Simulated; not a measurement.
## H_S in MgSc2S4 (Fd-3m), charge +1

Aim: the structure, spin and electronic states of H_S in MgSc2S4 (Fd-3m) with charge +1. The model is a cell of 56 host atoms with 1 S taken out and 1 H put in.

Calculated with an electronic-structure code; plane-wave PAW DFT, PBEsol; relaxation and single points of a defect supercell at fixed charge in a uniform background.

**1. Set-up**

The cell holds 56 atoms: 8 Mg, 16 Sc, 31 S and 1 H. Cell: a = 10.581 Å, b = 10.581 Å, c = 10.581 Å, α = 90.0°, β = 90.0°, γ = 90.0°. It derives from MgSc2S4 (space group Fd-3m). Nearest the centre at fractional (0.383, 0.617, 0.617): H26 at 0.00 Å, Mg6 at 2.44 Å, Sc12 at 2.56 Å, Sc13 at 2.56 Å, Sc18 at 2.56 Å, S55 at 3.50 Å, S41 at 3.50 Å, S40 at 3.50 Å. The cell carries charge +1.

The host's dielectric constants go in as inputs: 6.61 for the electrons alone, 15.67 with the ions, from a response run on this crystal (DFPT, PBEsol) at that run's own cell.

The cell's shortest repeat is 10.6 Å.

**2. Geometry, PBEsol**

Random displacements of about 0.05 Å break the site symmetry at the start, so that the relaxation can reach a distorted minimum if there is one. Forces are taken at one point at (¼, ¼, ¼). The cell holds 1 electron fewer than the neutral one, with a uniform background that keeps it neutral on the whole.

Contents of qp1.relax/input.yaml:

```yaml
crystal:
  lattice:
    - [10.58071308, 0.0, 0.0]
    - [0.0, 10.58071308, 0.0]
    - [0.0, 0.0, 10.58071308]
  atoms:
    - { symbol: Mg, position: [0.0, 0.0, 0.0] }
    - { symbol: Mg, position: [0.0, 0.5, 0.5] }
    - { symbol: Mg, position: [0.5, 0.0, 0.5] }
    - { symbol: Mg, position: [0.5, 0.5, 0.0] }
    - { symbol: Mg, position: [0.25, 0.25, 0.25] }
    - { symbol: Mg, position: [0.25, 0.75, 0.75] }
    - { symbol: Mg, position: [0.75, 0.25, 0.75] }
    - { symbol: Mg, position: [0.75, 0.75, 0.25] }
    - { symbol: Sc, position: [0.125, 0.125, 0.625] }
    - { symbol: Sc, position: [0.125, 0.625, 0.125] }
    - { symbol: Sc, position: [0.625, 0.125, 0.125] }
    - { symbol: Sc, position: [0.625, 0.625, 0.625] }
    - { symbol: Sc, position: [0.375, 0.375, 0.625] }
    - { symbol: Sc, position: [0.375, 0.875, 0.125] }
    - { symbol: Sc, position: [0.875, 0.375, 0.125] }
    - { symbol: Sc, position: [0.875, 0.875, 0.625] }
    - { symbol: Sc, position: [0.375, 0.125, 0.875] }
    - { symbol: Sc, position: [0.375, 0.625, 0.375] }
    - { symbol: Sc, position: [0.875, 0.125, 0.375] }
    - { symbol: Sc, position: [0.875, 0.625, 0.875] }
    - { symbol: Sc, position: [0.125, 0.375, 0.875] }
    - { symbol: Sc, position: [0.125, 0.875, 0.375] }
    - { symbol: Sc, position: [0.625, 0.375, 0.375] }
    - { symbol: Sc, position: [0.625, 0.875, 0.875] }
    - { symbol: S, position: [0.38308278, 0.11691722, 0.11691722] }
    - { symbol: S, position: [0.38308278, 0.61691722, 0.61691722] }
    - { symbol: S, position: [0.88308278, 0.11691722, 0.61691722] }
    - { symbol: S, position: [0.88308278, 0.61691722, 0.11691722] }
    - { symbol: S, position: [0.36691722, 0.36691722, 0.86691722] }
    - { symbol: S, position: [0.36691722, 0.86691722, 0.36691722] }
    - { symbol: S, position: [0.86691722, 0.36691722, 0.36691722] }
    - { symbol: S, position: [0.86691722, 0.86691722, 0.86691722] }
    - { symbol: S, position: [0.36691722, 0.13308278, 0.63308278] }
    - { symbol: S, position: [0.36691722, 0.63308278, 0.13308278] }
    - { symbol: S, position: [0.86691722, 0.13308278, 0.13308278] }
    - { symbol: S, position: [0.86691722, 0.63308278, 0.63308278] }
    - { symbol: S, position: [0.11691722, 0.11691722, 0.38308278] }
    - { symbol: S, position: [0.11691722, 0.61691722, 0.88308278] }
    - { symbol: S, position: [0.61691722, 0.11691722, 0.88308278] }
    - { symbol: S, position: [0.61691722, 0.61691722, 0.38308278] }
    - { symbol: S, position: [0.38308278, 0.38308278, 0.38308278] }
    - { symbol: S, position: [0.38308278, 0.88308278, 0.88308278] }
    - { symbol: S, position: [0.88308278, 0.38308278, 0.88308278] }
    - { symbol: S, position: [0.88308278, 0.88308278, 0.38308278] }
    - { symbol: S, position: [0.13308278, 0.36691722, 0.63308278] }
    - { symbol: S, position: [0.13308278, 0.86691722, 0.13308278] }
    - { symbol: S, position: [0.63308278, 0.36691722, 0.13308278] }
    - { symbol: S, position: [0.63308278, 0.86691722, 0.63308278] }
    - { symbol: S, position: [0.13308278, 0.13308278, 0.86691722] }
    - { symbol: S, position: [0.13308278, 0.63308278, 0.36691722] }
    - { symbol: S, position: [0.63308278, 0.13308278, 0.36691722] }
    - { symbol: S, position: [0.63308278, 0.63308278, 0.86691722] }
    - { symbol: S, position: [0.11691722, 0.38308278, 0.11691722] }
    - { symbol: S, position: [0.11691722, 0.88308278, 0.61691722] }
    - { symbol: S, position: [0.61691722, 0.38308278, 0.61691722] }
    - { symbol: S, position: [0.61691722, 0.88308278, 0.11691722] }
  supercell: [1, 1, 1]
  defects: [{ substitution: { at: 25, symbol: H } }]
total_charge: 1
basis:
  ecutwfc: 420
  xc_grid: 2
hamiltonian:
  xc: pbesol
kpoints:
  mp_grid: { grid: [1, 1, 1], shift: [0.25, 0.25, 0.25] }
scf:
  occupations: { method: fixed }
  max_iter: 60
output:
  forces: true
  charged_corrections: { epsilon: 6.61, static_epsilon: 15.67 }
relax:
  f_tol: 0.02
  max_steps: 80
  random_displacement: { amplitude: 0.05, seed: 3632 }
checkpoint:
  write: "../qp1.relax.run"
  compress: false
  write_wavefunctions: true
  write_every: 100000
```

Command:

```bash
$ dft run input.yaml --threads 4 --pin off --max-ram 7536MiB --backend cpu --events-out ev --progress --plain --runs-dir out
```

Numbers of over 12 decimals in the logs are rounded to 6 here.

What it wrote:

```text
[... repeated set-up lines and file paths are left out, and long positions are rounded to six places ...]
Engine: dft, aarch64-unknown-linux-gnu
Pseudopotentials: kind: paw
Pseudopotential: Mg, paw, valence charge 10, recommended cutoff 420 eV (normal), Mg.paw
Pseudopotential: Sc, paw, valence charge 11, recommended cutoff 420 eV (normal), Sc.paw
Pseudopotential: S, paw, valence charge 6, recommended cutoff 420 eV (normal), S.paw
Pseudopotential: H, paw, valence charge 1, recommended cutoff 420 eV (normal), H.paw
Functional definition: PBEsol
  exchange = pbesol_x
  correlation = pbesol_c
Crystal: 56 atoms, lattice volume = 1184.527 Å³
Basis set: ecut = 420 eV, 23031 PW (Γ), exchange–correlation on 144×144×144 points (8 copies of the dense FFT grid, shifted against one another)
Bands: 277, of which v1, the nominal top of the filled ones, is band 221 counted from 1 (220 counted from 0)
Symmetry: 1 space group operations
k-points: 1
Non-local potential: Mg, projectors of the file, l = 0: 3, l = 1: 2, l = 2: 1
Non-local potential: Sc, projectors of the file, l = 0: 3, l = 1: 2, l = 2: 3, l = 3: 1
Non-local potential: S, projectors of the file, l = 0: 2, l = 1: 2, l = 2: 2
Non-local potential: H, projectors of the file, l = 0: 2, l = 1: 1
PAW form: soft (Blöchl's): semilocal exchange-correlation on the pseudo side does not see the compensation charge
PAW frozen core: Mg, regenerated for the run's functional, and the local potential with it (the file was generated under x = pbe(κ = 0.804, μ = 0.219515), c = pbe(β = 0.066725))
PAW frozen core: Sc, regenerated for the run's functional, and the local potential with it (the file was generated under x = pbe(κ = 0.804, μ = 0.219515), c = pbe(β = 0.066725))
PAW frozen core: S, regenerated for the run's functional, and the local potential with it (the file was generated under x = pbe(κ = 0.804, μ = 0.219515), c = pbe(β = 0.066725))
PAW one-centre angular grid: Mg, 110 points (default); XC on 64 Gauss nodes
PAW one-centre angular grid: Sc, 590 points (default); XC on 64 Gauss nodes
PAW one-centre angular grid: S, 110 points (default); XC on 64 Gauss nodes
PAW one-centre angular grid: H, 110 points (default); XC on 64 Gauss nodes
Initial density: superposition of atomic densities (neutral atoms scaled as one to the charged cell's electrons: chi_scale 0, normalization atom), corrected by the library's trained network
Initial wavefunctions: pseudopotential atomic-orbital guess
Functional: x = pbesol(κ = 0.804, μ = 0.123457), c = pbesol(β = 0.046)
SCF iter   1: F=—  HF=-76631.614280 eV  |F-HF|=—  |Δ(HF+E_count)|=         —  Δρ=6.15e-3  dr2=9.10e-1  ethr=1.77e-3  ⟨swp⟩=4.0  Hψ=861  notcnv=0  defer=52
preconditioner: auto → Resta (q_TF=auto, 2.315 Å⁻¹)  ε∞=6.3  [insulator: Δε(μ)=1.832 eV  Ē_g=7.389 eV  n_scr=250 (ndim 8)  ℏωp=17.1 eV  f_vac=0.023  ε∞_Penn≈6.3]
SCF iter   2: F=—  HF=-76631.415799 eV  |F-HF|=—  |Δ(HF+E_count)|=   1.98e-1  Δρ=1.90e-3  dr2=4.64e-2  ethr=2.06e-4  ⟨swp⟩=3.0  Hψ=393  notcnv=0  defer=53
SCF iter   3: F=—  HF=-76631.408490 eV  |F-HF|=—  |Δ(HF+E_count)|=   7.31e-3  Δρ=9.31e-4  dr2=1.20e-2  ethr=1.05e-5  ⟨swp⟩=3.0  Hψ=325  notcnv=0  defer=54
SCF iter   4: F=—  HF=-76631.406769 eV  |F-HF|=—  |Δ(HF+E_count)|=   1.72e-3  Δρ=1.88e-4  dr2=4.95e-4  ethr=2.71e-6  ⟨swp⟩=2.0  Hψ=354  notcnv=0  defer=54
SCF iter   5: F=—  HF=-76631.407581 eV  |F-HF|=—  |Δ(HF+E_count)|=   8.11e-4  Δρ=8.33e-5  dr2=1.50e-4  ethr=1.12e-7  ⟨swp⟩=2.0  Hψ=486  notcnv=0  defer=54
SCF iter   6: F=-76631.407566 eV  HF=-76631.407564 eV  |F-HF|=2.31e-6  |Δ(HF+E_count)|=   1.68e-5  Δρ=2.04e-5  dr2=6.66e-6  ethr=2.26e-9  ⟨swp⟩=3.0  Hψ=976  notcnv=0
SCF 1 converged in 6 iterations: F = -76631.407566 eV  dr2 = 6.66e-6
  greatest PAW one-centre occupation: 1.000 electrons in one spin orbital (limit 2), on the Mg atom at site 7 (counted from 0), in its partial waves of l = 0
relax step   1: F+E_penalty+E_count = -76631.40756620 eV  Δ(F+E_penalty+E_count) = +0.000e0 eV  max|allowed force component| = 6.931e-1 eV/Å  Δτ_max = 0.0000 Å  (6 SCF iters, dr2 threshold 1.00e-5 eV, accepted)
[... the SCF cycles and remarks between the steps are left out from here to the last step ...]
relax step   2: F+E_penalty+E_count = -76631.96357696 eV  Δ(F+E_penalty+E_count) = -5.560e-1 eV  max|allowed force component| = 2.527e-1 eV/Å  Δτ_max = 0.1950 Å  (6 SCF iters, dr2 threshold 3.00e-5 eV, accepted)
relax step   3: F+E_penalty+E_count = -76632.03586874 eV  Δ(F+E_penalty+E_count) = -7.229e-2 eV  max|allowed force component| = 1.239e-1 eV/Å  Δτ_max = 0.0460 Å  (6 SCF iters, dr2 threshold 3.99e-6 eV, accepted)
relax step   4: F+E_penalty+E_count = -76632.05660032 eV  Δ(F+E_penalty+E_count) = -2.073e-2 eV  max|allowed force component| = 5.460e-2 eV/Å  Δτ_max = 0.0530 Å  (6 SCF iters, dr2 threshold 2.04e-6 eV, accepted)
relax step   5: F+E_penalty+E_count = -76632.06547152 eV  Δ(F+E_penalty+E_count) = -8.871e-3 eV  max|allowed force component| = 6.859e-2 eV/Å  Δτ_max = 0.0493 Å  (6 SCF iters, dr2 threshold 5.79e-7 eV, accepted)
relax step   6: F+E_penalty+E_count = -76632.06335643 eV  Δ(F+E_penalty+E_count) = +2.115e-3 eV  max|allowed force component| = 1.537e-1 eV/Å  Δτ_max = 0.1674 Å  (7 SCF iters, dr2 threshold 9.13e-7 eV, rejected (line search))
relax step   7: F+E_penalty+E_count = -76632.07895690 eV  Δ(F+E_penalty+E_count) = -1.349e-2 eV  max|allowed force component| = 4.177e-2 eV/Å  Δτ_max = 0.0685 Å  (8 SCF iters, accepted)
relax step   8: F+E_penalty+E_count = -76632.08056883 eV  Δ(F+E_penalty+E_count) = -1.612e-3 eV  max|allowed force component| = 6.197e-2 eV/Å  Δτ_max = 0.0414 Å  (6 SCF iters, dr2 threshold 6.47e-7 eV, accepted)
relax step   9: F+E_penalty+E_count = -76632.06295894 eV  Δ(F+E_penalty+E_count) = +1.761e-2 eV  max|allowed force component| = 1.951e-1 eV/Å  Δτ_max = 0.1203 Å  (6 SCF iters, dr2 threshold 1.42e-6 eV, rejected (line search))
SCF iter   1: F=—  HF=-76632.098009 eV  |F-HF|=—  |Δ(HF+E_count)|=         —  Δρ=1.79e-3  dr2=4.58e-2  ethr=1.04e-4  ⟨swp⟩=5.0  Hψ=581  notcnv=0  defer=54
SCF iter   2: F=—  HF=-76632.088574 eV  |F-HF|=—  |Δ(HF+E_count)|=   9.44e-3  Δρ=9.79e-4  dr2=1.46e-2  ethr=1.04e-5  ⟨swp⟩=2.0  Hψ=494  notcnv=0  defer=53
SCF iter   3: F=—  HF=-76632.084206 eV  |F-HF|=—  |Δ(HF+E_count)|=   4.37e-3  Δρ=1.23e-4  dr2=3.13e-4  ethr=3.29e-6  ⟨swp⟩=2.0  Hψ=426  notcnv=0  defer=54
SCF iter   4: F=—  HF=-76632.084152 eV  |F-HF|=—  |Δ(HF+E_count)|=   5.31e-5  Δρ=5.40e-5  dr2=4.53e-5  ethr=7.08e-8  ⟨swp⟩=2.0  Hψ=439  notcnv=0  defer=51
SCF iter   5: F=—  HF=-76632.084183 eV  |F-HF|=—  |Δ(HF+E_count)|=   3.06e-5  Δρ=1.69e-5  dr2=4.68e-6  ethr=1.03e-8  ⟨swp⟩=2.0  Hψ=448  notcnv=0  defer=50
SCF iter   6: F=—  HF=-76632.084184 eV  |F-HF|=—  |Δ(HF+E_count)|=   8.70e-7  Δρ=4.61e-6  dr2=3.73e-7  ethr=1.06e-9  ⟨swp⟩=2.0  Hψ=448  notcnv=0  defer=50
SCF iter   7: F=-76632.084184 eV  HF=-76632.084184 eV  |F-HF|=3.73e-8  |Δ(HF+E_count)|=   1.64e-7  Δρ=2.09e-6  dr2=9.05e-8  ethr=2.26e-11  ⟨swp⟩=4.0  Hψ=896  notcnv=0
SCF 10 converged in 7 iterations: F = -76632.084184 eV  dr2 = 9.05e-8
relax step  10: F+E_penalty+E_count = -76632.08418404 eV  Δ(F+E_penalty+E_count) = -3.615e-3 eV  max|allowed force component| = 1.756e-2 eV/Å  Δτ_max = 0.0432 Å  (7 SCF iters, accepted)
NSCF: frozen V_eff on 1 k-points
the band table was solved once a step of the walk had ended and its energy, with any forces and stress, was formed, with the checks that follow a solve (1156 applications of the Hamiltonian). They found nothing against the state; [...]
SCF converged after 7 iterations
Free energy (F): -76632.084184 eV
Harris-Foulkes:  -76632.084184 eV  (|F-HF|=3.73e-8)
Internal energy: -76632.084184 eV  (E = F + TS)
E sigma→0 (E₀):  -76632.084184 eV
Fermi energy:    5.608308 eV
--- Per-component energies (eV) ---
  E_band       = -5894.778769
  E_kinetic    = 8127.993973
  E_local      = -33582.753098  (includes V_loc(G=0)·N_el)
  E_nonlocal   = 2944.489459
  E_hartree    = 11961.414645
  E_xc         = -4897.629228
  E_vxc        = -5108.657113  (∫ρ·V_xc dr)
  E_paw        = -35256.618972  (= ΣΔE_a)
  E_vpaw       = -2198.669379  (= ΣTr[D̂ρ^β])
  E_aug_tail   = -0.000848  (compensation charges beyond the density's cutoff)
  E_ewald      = -25933.435843
  E_core_change = 4.455727  (= ΣΔE_core)
  E_smearing   = -0.000000  (= −TS)
  E_closure    = -0.000000  (closes the sum)
  E_deformation_potential = 13.331974  (in the stress; not in F)
  Σ components = -76632.084184   (vs F -76632.084184, Δ=0.00e0)
--- Forces (eV/Å), atoms counted from 1 ---
  atom   1  Mg     0.00088639     0.00059404     0.00054066
  atom   2  Mg     0.00087652     0.00560408     0.00176171
  [... 3 atoms left out ...]
  atom   6  Mg    -0.00624462     0.00343508    -0.00081235
  [... 5 atoms left out ...]
  atom  12  Sc     0.01593772    -0.00903427    -0.01299204
  atom  13  Sc    -0.00032544     0.00377965    -0.00378514
  [... 4 atoms left out ...]
  atom  18  Sc     0.00663330    -0.00266237    -0.00270102
  [... 7 atoms left out ...]
  atom  26  H     -0.00016873    -0.00176741    -0.00108265
  [... 13 atoms left out ...]
  atom  40  S      0.00094498    -0.00351576    -0.00469297
  atom  41  S     -0.00067324    -0.00541310    -0.00351955
  [... 3 atoms left out ...]
  atom  45  S     -0.00196966    -0.00624553     0.00791131
  [... 4 atoms left out ...]
  atom  50  S     -0.00404302     0.00203911    -0.00499629
  [... 4 atoms left out ...]
  atom  55  S      0.00342220    -0.00326088     0.00184010
  [... 1 atom left out ...]
  max |Σ_I F_I| component: 3.36e-5 eV/Å
--- Charged-cell corrections in eV (Makov–Payne, q = +1.000 e, ε = 15.670) ---
  F (periodic)     = -76632.084184  (uncorrected; the corrections below are reported, never added to it)
  E_corr1          = +0.123209  (monopole, q²α_M/2εL)
  F Makov-Payne    = -76631.960975  (F + E_corr1; no measured alignment; for a localised charge, not one spread in a band: unchecked)
  no potential alignment in this run, which stands beside a crystal: run the host's input off dft write-host-input, and read the two finished runs by dft place-levels (neither reads a slab, a wire or a sheet, whose cell leaves a vacuum)
--- Band table (eV) ---
  k-point 0: bands = ["-69.0643", "-68.6197", "-68.6114", "-68.6091", [... 269 left out ...] "9.8847", "9.9213", "9.9429", "9.9520"]
--- Relaxed structure (10 steps of the walk, 8 accepted, 0 SCFs on fresh bases) ---
  F+E_penalty+E_count = -76632.08418404 eV   max|allowed force component| = 1.756e-2 eV/Å
  atoms:
    - { symbol: Mg, position: [0.000214, -3.028043438058671e-5, -0.000446] }
    - { symbol: Mg, position: [0.000289, 0.498278, 0.497986] }
    [... 3 atoms left out ...]
    - { symbol: Mg, position: [0.268751, 0.732333, 0.731673] }
    [... 5 atoms left out ...]
    - { symbol: Sc, position: [0.632513, 0.627553, 0.627312] }
    - { symbol: Sc, position: [0.373136, 0.363938, 0.626493] }
    [... 4 atoms left out ...]
    - { symbol: Sc, position: [0.372878, 0.626955, 0.364627] }
    [... 7 atoms left out ...]
    - { symbol: H, position: [0.384591, 0.619007, 0.617665] }
    [... 13 atoms left out ...]
    - { symbol: S, position: [0.611799, 0.620139, 0.388186] }
    - { symbol: S, position: [0.380440, 0.388449, 0.388150] }
    [... 3 atoms left out ...]
    - { symbol: S, position: [0.135032, 0.367764, 0.632303] }
    [... 4 atoms left out ...]
    - { symbol: S, position: [0.134780, 0.632844, 0.367413] }
    [... 4 atoms left out ...]
    - { symbol: S, position: [0.611815, 0.388400, 0.619670] }
    [... 1 atom left out ...]
```

Wall time 1.9 min (4 threads of Arm Neoverse V2, shared host); peak memory 2 GiB.

Relaxation path:

| step | energy less that of the first step (eV) | largest force component (eV/Å) |
| --- | --- | --- |
| 1 | 0.0000 | 0.6931 |
| 2 | -0.5560 | 0.2527 |
| 3 | -0.6283 | 0.1239 |
| 4 | -0.6490 | 0.0546 |
| 5 | -0.6579 | 0.0686 |
| 6 | -0.6558 | 0.1537 |
| 7 | -0.6714 | 0.0418 |
| 8 | -0.6730 | 0.0620 |
| 9 | -0.6554 | 0.1951 |
| 10 | -0.6766 | 0.0176 |

Relaxation steps 6, 9 were tried and not accepted.

The atoms that moved most (Å, from the sites as typed, ahead of the random displacement, the mean shift of all atoms taken out):

| atom | dx | dy | dz | length |
| --- | --- | --- | --- | --- |
| Mg6 | 0.197 | -0.188 | -0.191 | 0.333 |
| Sc13 | -0.021 | -0.118 | 0.019 | 0.122 |
| Sc18 | -0.024 | 0.020 | -0.107 | 0.111 |
| Sc12 | 0.078 | 0.026 | 0.027 | 0.087 |
| S40 | -0.056 | 0.033 | 0.057 | 0.086 |
| S41 | -0.029 | 0.056 | 0.057 | 0.085 |
| S55 | -0.056 | 0.055 | 0.032 | 0.085 |
| S38 | 0.045 | 0.019 | -0.052 | 0.071 |

The largest force component ends at 0.0176 eV/Å, within the tolerance of 0.02 eV/Å. The energy fell by 0.68 eV, counted from the randomly displaced start.

Neighbours of H26 at the end:

| atom | distance (Å) |
| --- | --- |
| Mg6 | 2.096 |
| Sc12 | 2.627 |
| Sc18 | 2.682 |
| Sc13 | 2.703 |
| S40 | 3.417 |
| S55 | 3.426 |
| S41 | 3.442 |
| S48 | 3.697 |
| S52 | 3.707 |
| S30 | 3.709 |
| S29 | 3.725 |
| S50 | 3.744 |
| S45 | 3.750 |

(Part 1 of 2 ends here.)

[Logs are printed without paths, hosts, clocks, repeated set-up lines and the standing remarks that a program may print on its own settings, such as how far it seeks lower states.]

[Hosts, paths, dates, database ids (printed as entryN), source tags and the programs' standing remarks are cut or masked in the printed files.]

[A defect's name tells the site on which it was built; relaxed atoms can leave that site.]

[For some hosts the program warned that the k-mesh of the response run may be too coarse for force constants and the static dielectric constant; such warnings are not shown here.]
